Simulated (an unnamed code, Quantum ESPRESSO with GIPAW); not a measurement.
**Solid-state NMR of Ca3SiO5 by GIPAW**

The task is to compute the NMR parameters of Ca3SiO5 site by site.

Calculated with Quantum ESPRESSO with GIPAW 8.0dev (patched build); DFT, PBEsol, plane-wave PAW (pslibrary 1.0.0 recipes), scalar-relativistic, GIPAW; a patched development version of the program.

## 1. Set-up

The structure is hexagonal, space group P6_3mc (No. 186). The conventional cell has a = 7.251 Å, b = 7.251 Å, c = 5.558 Å, α = 90.00°, β = 90.00°, γ = 120.00°. Ca has 6 O at 2.32 to 2.53 Å nearest. Nearest to Si lie 4 O at 1.66 to 1.67 Å. Nearest to O lie 1 Si at 1.66 Å and 3 Ca at 2.37 to 2.53 Å. Nearest to O lie 1 Si at 1.67 Å and 3 Ca at 2.48 Å. O has 6 Ca at 2.32 to 2.37 Å nearest. Farther neighbours and most contacts between anions are not listed.

The cell is a computed entry of the Materials Project; it need not be the form that is stable at ambient conditions.

This structure had its atoms relaxed beforehand (DFT, PBEsol, plane-wave PAW (pslibrary 1.0.0 recipes), Quantum ESPRESSO with GIPAW), starting from the database entry, since shieldings follow bond lengths closely.

## 2. The SCF step

The shielding is a linear response of the occupied states, which this run provides. It is converged far beyond what an energy needs, since the response uses the wavefunctions themselves. No empty states are asked for: the response is solved without them. The mesh has a spacing of 0.29 Å⁻¹ at most. The PAW files were made with ld1.x from the pslibrary 1.0.0 recipes, with GIPAW reconstruction switched on.

Input file scf.in:

```
&control
  calculation = 'scf'
  prefix = 'x'
  outdir = './tmp/'
  pseudo_dir = './'
/
&system
  ibrav = 0
  nat = 18
  ntyp = 3
  ecutwfc = 55
  ecutrho = 330
  nbnd = 64
/
&electrons
  conv_thr = 1.0d-10
  mixing_beta = 0.7
  electron_maxstep = 100
/
ATOMIC_SPECIES
  Ca 40.078 Ca.pbesol-spn-kjpaw_psl.1.0.0-gipaw.UPF
  Si 28.085 Si.pbesol-n-kjpaw_psl.1.0.0-gipaw.UPF
  O 15.999 O.pbesol-n-kjpaw_psl.1.0.0-gipaw.UPF
CELL_PARAMETERS angstrom
  7.25092383 0.00000000 0.00000000
  -3.62546192 6.27948424 0.00000000
  0.00000000 0.00000000 5.55778500
ATOMIC_POSITIONS crystal
  Ca 0.15016317 0.30032636 0.76828955
  Ca 0.69967364 0.84983682 0.76828955
  Ca 0.84983682 0.15016317 0.26828955
  Ca 0.15016317 0.84983682 0.76828955
  Ca 0.30032636 0.15016317 0.26828955
  Ca 0.84983682 0.69967364 0.26828955
  Si 0.33333333 0.66666667 0.23425540
  Si 0.66666667 0.33333333 0.73425540
  O 0.20903145 0.41806291 0.33317367
  O 0.58193709 0.79096854 0.33317367
  O 0.33333333 0.66666667 0.93382432
  O 0.20903145 0.79096854 0.33317367
  O 0.79096854 0.20903145 0.83317367
  O 0.66666667 0.33333333 0.43382432
  O 0.41806291 0.20903145 0.83317367
  O -0.00000000 -0.00000000 0.52618963
  O 0.00000000 0.00000000 0.02618963
  O 0.79096854 0.58193709 0.83317367
K_POINTS automatic
  4 4 4 0 0 0
```

On the command line:

```
mpirun -np 4 pw.x -nk 4 -in scf.in > scf.out
```

The program printed:

```text
using ibrav=0 with symmetry is DISCOURAGED, use correct ibrav instead

     bravais-lattice index     =            0
     lattice parameter (alat)  =      13.7023  a.u.
     unit-cell volume          =    1707.7161 (a.u.)^3
     number of atoms/cell      =           18
     number of atomic types    =            3
     number of electrons       =       128.00
     number of Kohn-Sham states=           64
     kinetic-energy cutoff     =      55.0000  Ry
     charge density cutoff     =     330.0000  Ry
     scf convergence threshold =      1.0E-10
     mixing beta               =       0.7000
     number of iterations used =            8  plain     mixing
     Exchange-correlation= SLA-PW-PSX-PSC
                           (   1   4  10   8   0   0   0)
[...]
Ca               10.00    40.07800     Ca( 1.00)
     Si                4.00    28.08500     Si( 1.00)
     O                 6.00    15.99900     O ( 1.00)

     12 Sym. Ops. (no inversion) found ( 6 have fractional translation)
[...]
number of k points=    12
[...]
Dense  grid:   172987 G-vectors     FFT dimensions: (  80,  80,  64)

     Smooth grid:    94105 G-vectors     FFT dimensions: (  72,  72,  50)

     Check: negative core charge=   -0.000004

     Initial potential from superposition of free atoms

     starting charge     127.9713, renormalised to     128.0000
     Starting wfcs are   96 randomized atomic wfcs

     Self-consistent Calculation

     iteration #  1     ecut=    55.00 Ry     beta= 0.70
     Davidson diagonalization with overlap
     ethr =  1.00E-02,  avg # of iterations =  1.0

     total energy              =   -1291.55544158 Ry
     estimated scf accuracy    <       6.54938968 Ry

     iteration #  2     ecut=    55.00 Ry     beta= 0.70
     Davidson diagonalization with overlap
     ethr =  5.12E-03,  avg # of iterations = 11.9

     total energy              =   -1293.69755346 Ry
     estimated scf accuracy    <      13.72870624 Ry

     iteration #  3     ecut=    55.00 Ry     beta= 0.70
     Davidson diagonalization with overlap
     ethr =  5.12E-03,  avg # of iterations =  6.8

     total energy              =   -1295.61620931 Ry
     estimated scf accuracy    <       1.52878448 Ry

[...]
total energy              =   -1296.23000382 Ry
[...]
iteration # 47     ecut=    55.00 Ry     beta= 0.70
     Davidson diagonalization with overlap
     ethr =  1.00E-13,  avg # of iterations =  1.2

     total energy              =   -1296.23000382 Ry
     estimated scf accuracy    <          1.0E-10 Ry

     iteration # 48     ecut=    55.00 Ry     beta= 0.70
     Davidson diagonalization with overlap
     ethr =  1.00E-13,  avg # of iterations =  2.0

     End of self-consistent calculation
     [one-electron energies left out]

!    total energy              =   -1296.23000382 Ry
     total all-electron energy =    -10815.457316 Ry
     estimated scf accuracy    <          4.1E-11 Ry

     The total energy is the sum of the following terms:
     one-electron contribution =    -275.20817734 Ry
     hartree contribution      =     205.82808267 Ry
     xc contribution           =    -159.42520211 Ry
     ewald contribution        =    -556.26762506 Ry
     one-center paw contrib.   =    -511.15708198 Ry

     convergence has been achieved in  48 iterations
[...]
JOB DONE.
```

Elapsed: 8.4 min, on 4 MPI ranks of Arm Neoverse V1, shared host; peak memory 1.5 GiB; 33 min of CPU time.

It converged in 48 cycles to an estimated accuracy of 4e-11 Ry, on 12 irreducible k-points.

## 3. GIPAW: job nmr

The job finds the current that a weak uniform field induces (applied as a long wave, q_gipaw) and the field that this current makes at each nucleus. On atoms with p or d valence electrons much of the paramagnetic part arises close to the nucleus, where the PAW partial waves rebuild the true states. pawproj makes the reconstruction use the PAW data sets' own projectors.

Input file nmr.in:

```
&inputgipaw
  job = 'nmr'
  prefix = 'x'
  tmp_dir = './tmp/'
  restart_mode = 'from_scratch'
  verbosity = 'low'
  q_gipaw = 0.01
  spline_ps = .true.
  conv_threshold = 1.0d-11
  use_nmr_macroscopic_shape = .false.
  pawproj(1) = .true.
  pawproj(2) = .true.
  pawproj(3) = .true.
/
```

On the command line:

```
mpirun -np 4 gipaw.x -in nmr.in > nmr.out
```

The program printed:

```text
[banner, memory and clock lines left out]
[a note of our patched build left out]

     Parallelizing q-star over 1 images

     IMPORTANT: XC functional enforced from input :
     Exchange-correlation= PBESOL
                           (   1   4  10   8   0   0   0)
     Any further DFT definition will be discarded
     Please, verify this is what you really want

     Check: negative core charge=   -0.000004
[...]
projs nearly linearly dependent: l=0  n1,n2= 1, 2  s=  0.99168239
[...]
WARNING: some symmetry operations do not permute x, y and z, so the susceptibility and the shape term are
     wrong: all shieldings move alike (in wurtzite BN nosym gave 13 and 6 ppm more at 3 and 6 points an axis).
     Run pw.x with nosym, and raise the mesh until the susceptibility stays

     alpha_pv=     76.9782 eV

     spline_ps is .false., expect some extrapolation errors

     q-space interpolation up to    66.00 Rydberg

     GIPAW job: nmr
     NMR macroscopic correction: no
[...]
Computing the magnetic susceptibility     isolve=0    ethr=  0.1000E-10
     Starting from scratch
     k-point #    1 of    12      pool #  1    cpu time:       2.5
[...]
End of magnetic susceptibility calculation

     f-sum rule (1st term):
          -126.0737         -0.0000          0.0000
            -0.0000       -126.0737          0.0000
             0.0000          0.0000       -126.1115

     f-sum rule (2nd term):
            -3.3762         -0.0000         -0.0000
            -0.0000         -3.3762          0.0000
             0.0000         -0.0000         -3.3410

     f-sum rule (should be  -129.4490):
          -129.4499         -0.0000         -0.0000
            -0.0000       -129.4499          0.0000
             0.0000          0.0000       -129.4525

[... susceptibilities left out ...]
     Contributions to the NMR chemical shifts: -------------------------------

     Macroscopic shape contribution in ppm:                    0.00
             0.0000          0.0000          0.0000
             0.0000          0.0000          0.0000
             0.0000          0.0000          0.0000

     Core contribution in ppm:

     Atom  1  Ca  pos: ( -0.000000  0.260090  0.588889)  core sigma:        1264.01
     Atom  2  Ca  pos: (  0.274755  0.735980  0.588889)  core sigma:        1264.01
     Atom  3  Ca  pos: (  0.774755  0.130045  0.205642)  core sigma:        1264.01
     Atom  4  Ca  pos: ( -0.274755  0.735980  0.588889)  core sigma:        1264.01
     Atom  5  Ca  pos: (  0.225245  0.130045  0.205642)  core sigma:        1264.01
     Atom  6  Ca  pos: (  0.500000  0.605935  0.205642)  core sigma:        1264.01
     Atom  7  Si  pos: ( -0.000000  0.577350  0.179555)  core sigma:         836.91
     Atom  8  Si  pos: (  0.500000  0.288675  0.562802)  core sigma:         836.91
     Atom  9  O   pos: ( -0.000000  0.362053  0.255375)  core sigma:         270.50
     Atom 10  O   pos: (  0.186453  0.684999  0.255375)  core sigma:         270.50
     Atom 11  O   pos: ( -0.000000  0.577350  0.715770)  core sigma:         270.50
     Atom 12  O   pos: ( -0.186453  0.684999  0.255375)  core sigma:         270.50
     Atom 13  O   pos: (  0.686453  0.181027  0.638622)  core sigma:         270.50
     Atom 14  O   pos: (  0.500000  0.288675  0.332523)  core sigma:         270.50
     Atom 15  O   pos: (  0.313547  0.181027  0.638622)  core sigma:         270.50
     Atom 16  O   pos: (  0.000000  0.000000  0.403321)  core sigma:         270.50
     Atom 17  O   pos: (  0.000000  0.000000  0.020074)  core sigma:         270.50
     Atom 18  O   pos: (  0.500000  0.503972  0.638622)  core sigma:         270.50

     Bare contribution in ppm:

     Atom  1  Ca  pos: ( -0.000000  0.260090  0.588889)  bare sigma:          83.42
[...]
Atom  2  Ca  pos: (  0.274755  0.735980  0.588889)  bare sigma:          83.42
[...]
Atom  3  Ca  pos: (  0.774755  0.130045  0.205642)  bare sigma:          83.42
[...]
Atom  4  Ca  pos: ( -0.274755  0.735980  0.588889)  bare sigma:          83.42
[...]
Atom  5  Ca  pos: (  0.225245  0.130045  0.205642)  bare sigma:          83.42
[...]
Atom  6  Ca  pos: (  0.500000  0.605935  0.205642)  bare sigma:          83.42
[...]
Atom  7  Si  pos: ( -0.000000  0.577350  0.179555)  bare sigma:         -28.33
[...]
Atom  8  Si  pos: (  0.500000  0.288675  0.562802)  bare sigma:         -28.33
[...]
Atom  9  O   pos: ( -0.000000  0.362053  0.255375)  bare sigma:          22.66
[...]
Atom 10  O   pos: (  0.186453  0.684999  0.255375)  bare sigma:          22.66
[...]
Atom 11  O   pos: ( -0.000000  0.577350  0.715770)  bare sigma:          25.92
[...]
Atom 12  O   pos: ( -0.186453  0.684999  0.255375)  bare sigma:          22.66
[...]
Atom 13  O   pos: (  0.686453  0.181027  0.638622)  bare sigma:          22.66
[...]
Atom 14  O   pos: (  0.500000  0.288675  0.332523)  bare sigma:          25.92
[...]
Atom  9  O   pos: ( -0.000000  0.362053  0.255375)  para_oo sigma:          -0.57
[...]
Atom 10  O   pos: (  0.186453  0.684999  0.255375)  para_oo sigma:          -0.57
[...]
Atom 11  O   pos: ( -0.000000  0.577350  0.715770)  para_oo sigma:          -0.57
[...]
Atom 12  O   pos: ( -0.186453  0.684999  0.255375)  para_oo sigma:          -0.57
[...]
Atom 13  O   pos: (  0.686453  0.181027  0.638622)  para_oo sigma:          -0.57
[...]
Atom 14  O   pos: (  0.500000  0.288675  0.332523)  para_oo sigma:          -0.57
[...]
Atom 15  O   pos: (  0.313547  0.181027  0.638622)  para_oo sigma:          -0.57
[...]
Atom 16  O   pos: (  0.000000  0.000000  0.403321)  para_oo sigma:           2.16
[...]
Atom 17  O   pos: (  0.000000  0.000000  0.020074)  para_oo sigma:           2.16
[...]
Atom 18  O   pos: (  0.500000  0.503972  0.638622)  para_oo sigma:          -0.57
[...]
Paramagnetic US L_R Q_R contribution in ppm:

     Atom  1  Ca  pos: ( -0.000000  0.260090  0.588889)  para_lq sigma:         264.45
[...]
Atom  2  Ca  pos: (  0.274755  0.735980  0.588889)  para_lq sigma:         264.45
[...]
Atom  3  Ca  pos: (  0.774755  0.130045  0.205642)  para_lq sigma:         264.45
[...]
Atom  4  Ca  pos: ( -0.274755  0.735980  0.588889)  para_lq sigma:         264.45
[...]
Atom  5  Ca  pos: (  0.225245  0.130045  0.205642)  para_lq sigma:         264.45
[...]
Atom  6  Ca  pos: (  0.500000  0.605935  0.205642)  para_lq sigma:         264.45
[...]
Atom  7  Si  pos: ( -0.000000  0.577350  0.179555)  para_lq sigma:          -0.02
[...]
Atom  8  Si  pos: (  0.500000  0.288675  0.562802)  para_lq sigma:          -0.02
[...]
Atom  9  O   pos: ( -0.000000  0.362053  0.255375)  para_lq sigma:        -214.37
[...]
Atom 10  O   pos: (  0.186453  0.684999  0.255375)  para_lq sigma:        -214.37
[...]
Atom 11  O   pos: ( -0.000000  0.577350  0.715770)  para_lq sigma:        -214.95
[...]
Atom 12  O   pos: ( -0.186453  0.684999  0.255375)  para_lq sigma:        -214.37
[...]
Atom 13  O   pos: (  0.686453  0.181027  0.638622)  para_lq sigma:        -214.37
[...]
Atom 14  O   pos: (  0.500000  0.288675  0.332523)  para_lq sigma:        -214.95
[...]
Atom 15  O   pos: (  0.313547  0.181027  0.638622)  para_lq sigma:        -214.37
[...]
Atom 16  O   pos: (  0.000000  0.000000  0.403321)  para_lq sigma:        -228.65
[...]
Atom 17  O   pos: (  0.000000  0.000000  0.020074)  para_lq sigma:        -228.65
[...]
Atom 18  O   pos: (  0.500000  0.503972  0.638622)  para_lq sigma:        -214.37
[...]
Total NMR chemical shifts in ppm: ---------------------------------------
     (adopting the Simpson convention for anisotropy and asymmetry)-----------

     Atom  1  Ca  pos: ( -0.000000  0.260090  0.588889)  Total sigma:        1009.75
          1009.7627         -0.0000          0.0000
            -0.0000       1023.7550         16.7838
            -0.0000         25.5651        995.7229

     Ca      1    anisotropy:    -38.10    eta:    0.9988
[...]
Atom  2  Ca  pos: (  0.274755  0.735980  0.588889)  Total sigma:        1009.75
[... its tensor is left out ...]
     Atom  3  Ca  pos: (  0.774755  0.130045  0.205642)  Total sigma:        1009.75
[... its tensor is left out ...]
     Atom  4  Ca  pos: ( -0.274755  0.735980  0.588889)  Total sigma:        1009.75
[... its tensor is left out ...]
     Atom  5  Ca  pos: (  0.225245  0.130045  0.205642)  Total sigma:        1009.75
[... its tensor is left out ...]
     Atom  6  Ca  pos: (  0.500000  0.605935  0.205642)  Total sigma:        1009.75
[... its tensor is left out ...]
     Atom  7  Si  pos: ( -0.000000  0.577350  0.179555)  Total sigma:         386.52
           385.8425         -0.0000         -0.0000
            -0.0000        385.8425          0.0000
            -0.0000          0.0000        387.8633

     Si      7    anisotropy:      2.02    eta:    0.0000
[...]
Atom  8  Si  pos: (  0.500000  0.288675  0.562802)  Total sigma:         386.52
[... its tensor is left out ...]
     Atom  9  O   pos: ( -0.000000  0.362053  0.255375)  Total sigma:          87.59
            91.4204          0.0000         -0.0000
            -0.0000         93.4972         -8.7386
             0.0000        -11.4821         77.8658

     O       9    anisotropy:    -22.04    eta:    0.4792
[...]
Atom 10  O   pos: (  0.186453  0.684999  0.255375)  Total sigma:          87.59
[... its tensor is left out ...]
     Atom 11  O   pos: ( -0.000000  0.577350  0.715770)  Total sigma:          96.92
           117.4811         -0.0000          0.0000
            -0.0000        117.4811         -0.0000
            -0.0000          0.0000         55.7995

     O      11    anisotropy:    -61.68    eta:    0.0000
[...]
Atom 12  O   pos: ( -0.186453  0.684999  0.255375)  Total sigma:          87.59
[... its tensor is left out ...]
     Atom 13  O   pos: (  0.686453  0.181027  0.638622)  Total sigma:          87.59
[... its tensor is left out ...]
     Atom 14  O   pos: (  0.500000  0.288675  0.332523)  Total sigma:          96.92
[... its tensor is left out ...]
     Atom 15  O   pos: (  0.313547  0.181027  0.638622)  Total sigma:          87.59
[... its tensor is left out ...]
     Atom 16  O   pos: (  0.000000  0.000000  0.403321)  Total sigma:        -158.50
          -162.0104         -0.0000         -0.0000
            -0.0000       -162.0104         -0.0000
            -0.0000         -0.0000       -151.4771

     O      16    anisotropy:     10.53    eta:    0.0000
[...]
Atom 17  O   pos: (  0.000000  0.000000  0.020074)  Total sigma:        -158.50
[... its tensor is left out ...]
     Atom 18  O   pos: (  0.500000  0.503972  0.638622)  Total sigma:          87.59
[... its tensor is left out ...]
```

Run time: 57 min. Hardware: 4 MPI ranks; peak memory 0.92 GiB; 3.8 h of CPU time.

The f-sum rule is met to 0.0035 of 129.4 (0.003 %). Converged shieldings require that this miss be small, but a small miss does not prove them. gipaw.x warns that with these symmetry operations the susceptibility and the shape term are unreliable; the other terms are not touched.

From the symmetric part of each tensor, with principal values σ11 ≤ σ22 ≤ σ33: σ_iso is their mean, the span is σ33 − σ11 and the skew 3(σ_iso − σ22)/span. (gipaw.x prints an anisotropy in another convention.)

| site | atom no. | atoms in cell | σ_iso (ppm) | span (ppm) | skew |
| --- | --- | --- | --- | --- | --- |
| Ca | 1 | 6 | 1010 | 51 | 0.00 |
| Si | 7 | 2 | 386.5 | 2.0 | 1.00 |
| O(1) | 9 | 6 | 87.6 | 25.6 | -0.45 |
| O(2) | 11 | 2 | 96.9 | 61.7 | -1.00 |
| O(3) | 16 | 2 | -158.5 | 10.5 | 1.00 |

The macroscopic shape term is switched off. For a spherical sample the valence susceptibility of this run would add about 7 ppm to every site, a rough estimate, since the susceptibility converges slowly and lacks part of the PAW terms, above all in hexagonal and trigonal cells. Differences within the crystal don't depend on it, but shieldings of different compounds can't be compared to better than a few ppm without it.

An axis of order three or more runs through Si, O(2) and O(3), so two principal values coincide and the skew is ±1. In this run the largest span is that of O(2) (site symmetry 3m), with principal values 55.8, 117.5 and 117.5 ppm. On O(1) the most shielded direction lies 7° off its short bond to Si. On O(2) the least shielded direction lies along its short bond to Si.

How the isotropic values are made up (ppm). The core part is that of the free atom's core; bare is the current of the smooth valence states; the last two are what the PAW spheres add to the diamagnetic and the paramagnetic current:

| site | core | bare | reconstruction, dia | reconstruction, para |
| --- | --- | --- | --- | --- |
| Ca | 1264.0 | 83.4 | -3.4 | -334.3 |
| Si | 836.9 | -28.3 | 1.8 | -423.9 |
| O(1) | 270.5 | 22.7 | 17.7 | -223.3 |
| O(2) | 270.5 | 25.9 | 17.6 | -217.1 |
| O(3) | 270.5 | -53.0 | 17.5 | -393.5 |

[end of part 1 of 2]

[Banner, clock, file and message-heading lines were taken out of the pw.x and gipaw.x logs.]

[Logs are printed without paths, hosts, clocks, repeated set-up lines and the standing remarks that a program may print on its own settings, such as how far it seeks lower states.]

[Hosts, paths, dates, database ids (printed as entryN), source tags and the programs' standing remarks are cut or masked in the printed files.]

[Where no reference line passes its bar on scatter, no shift is given, so a measured shift of this compound may stand uncompared.]
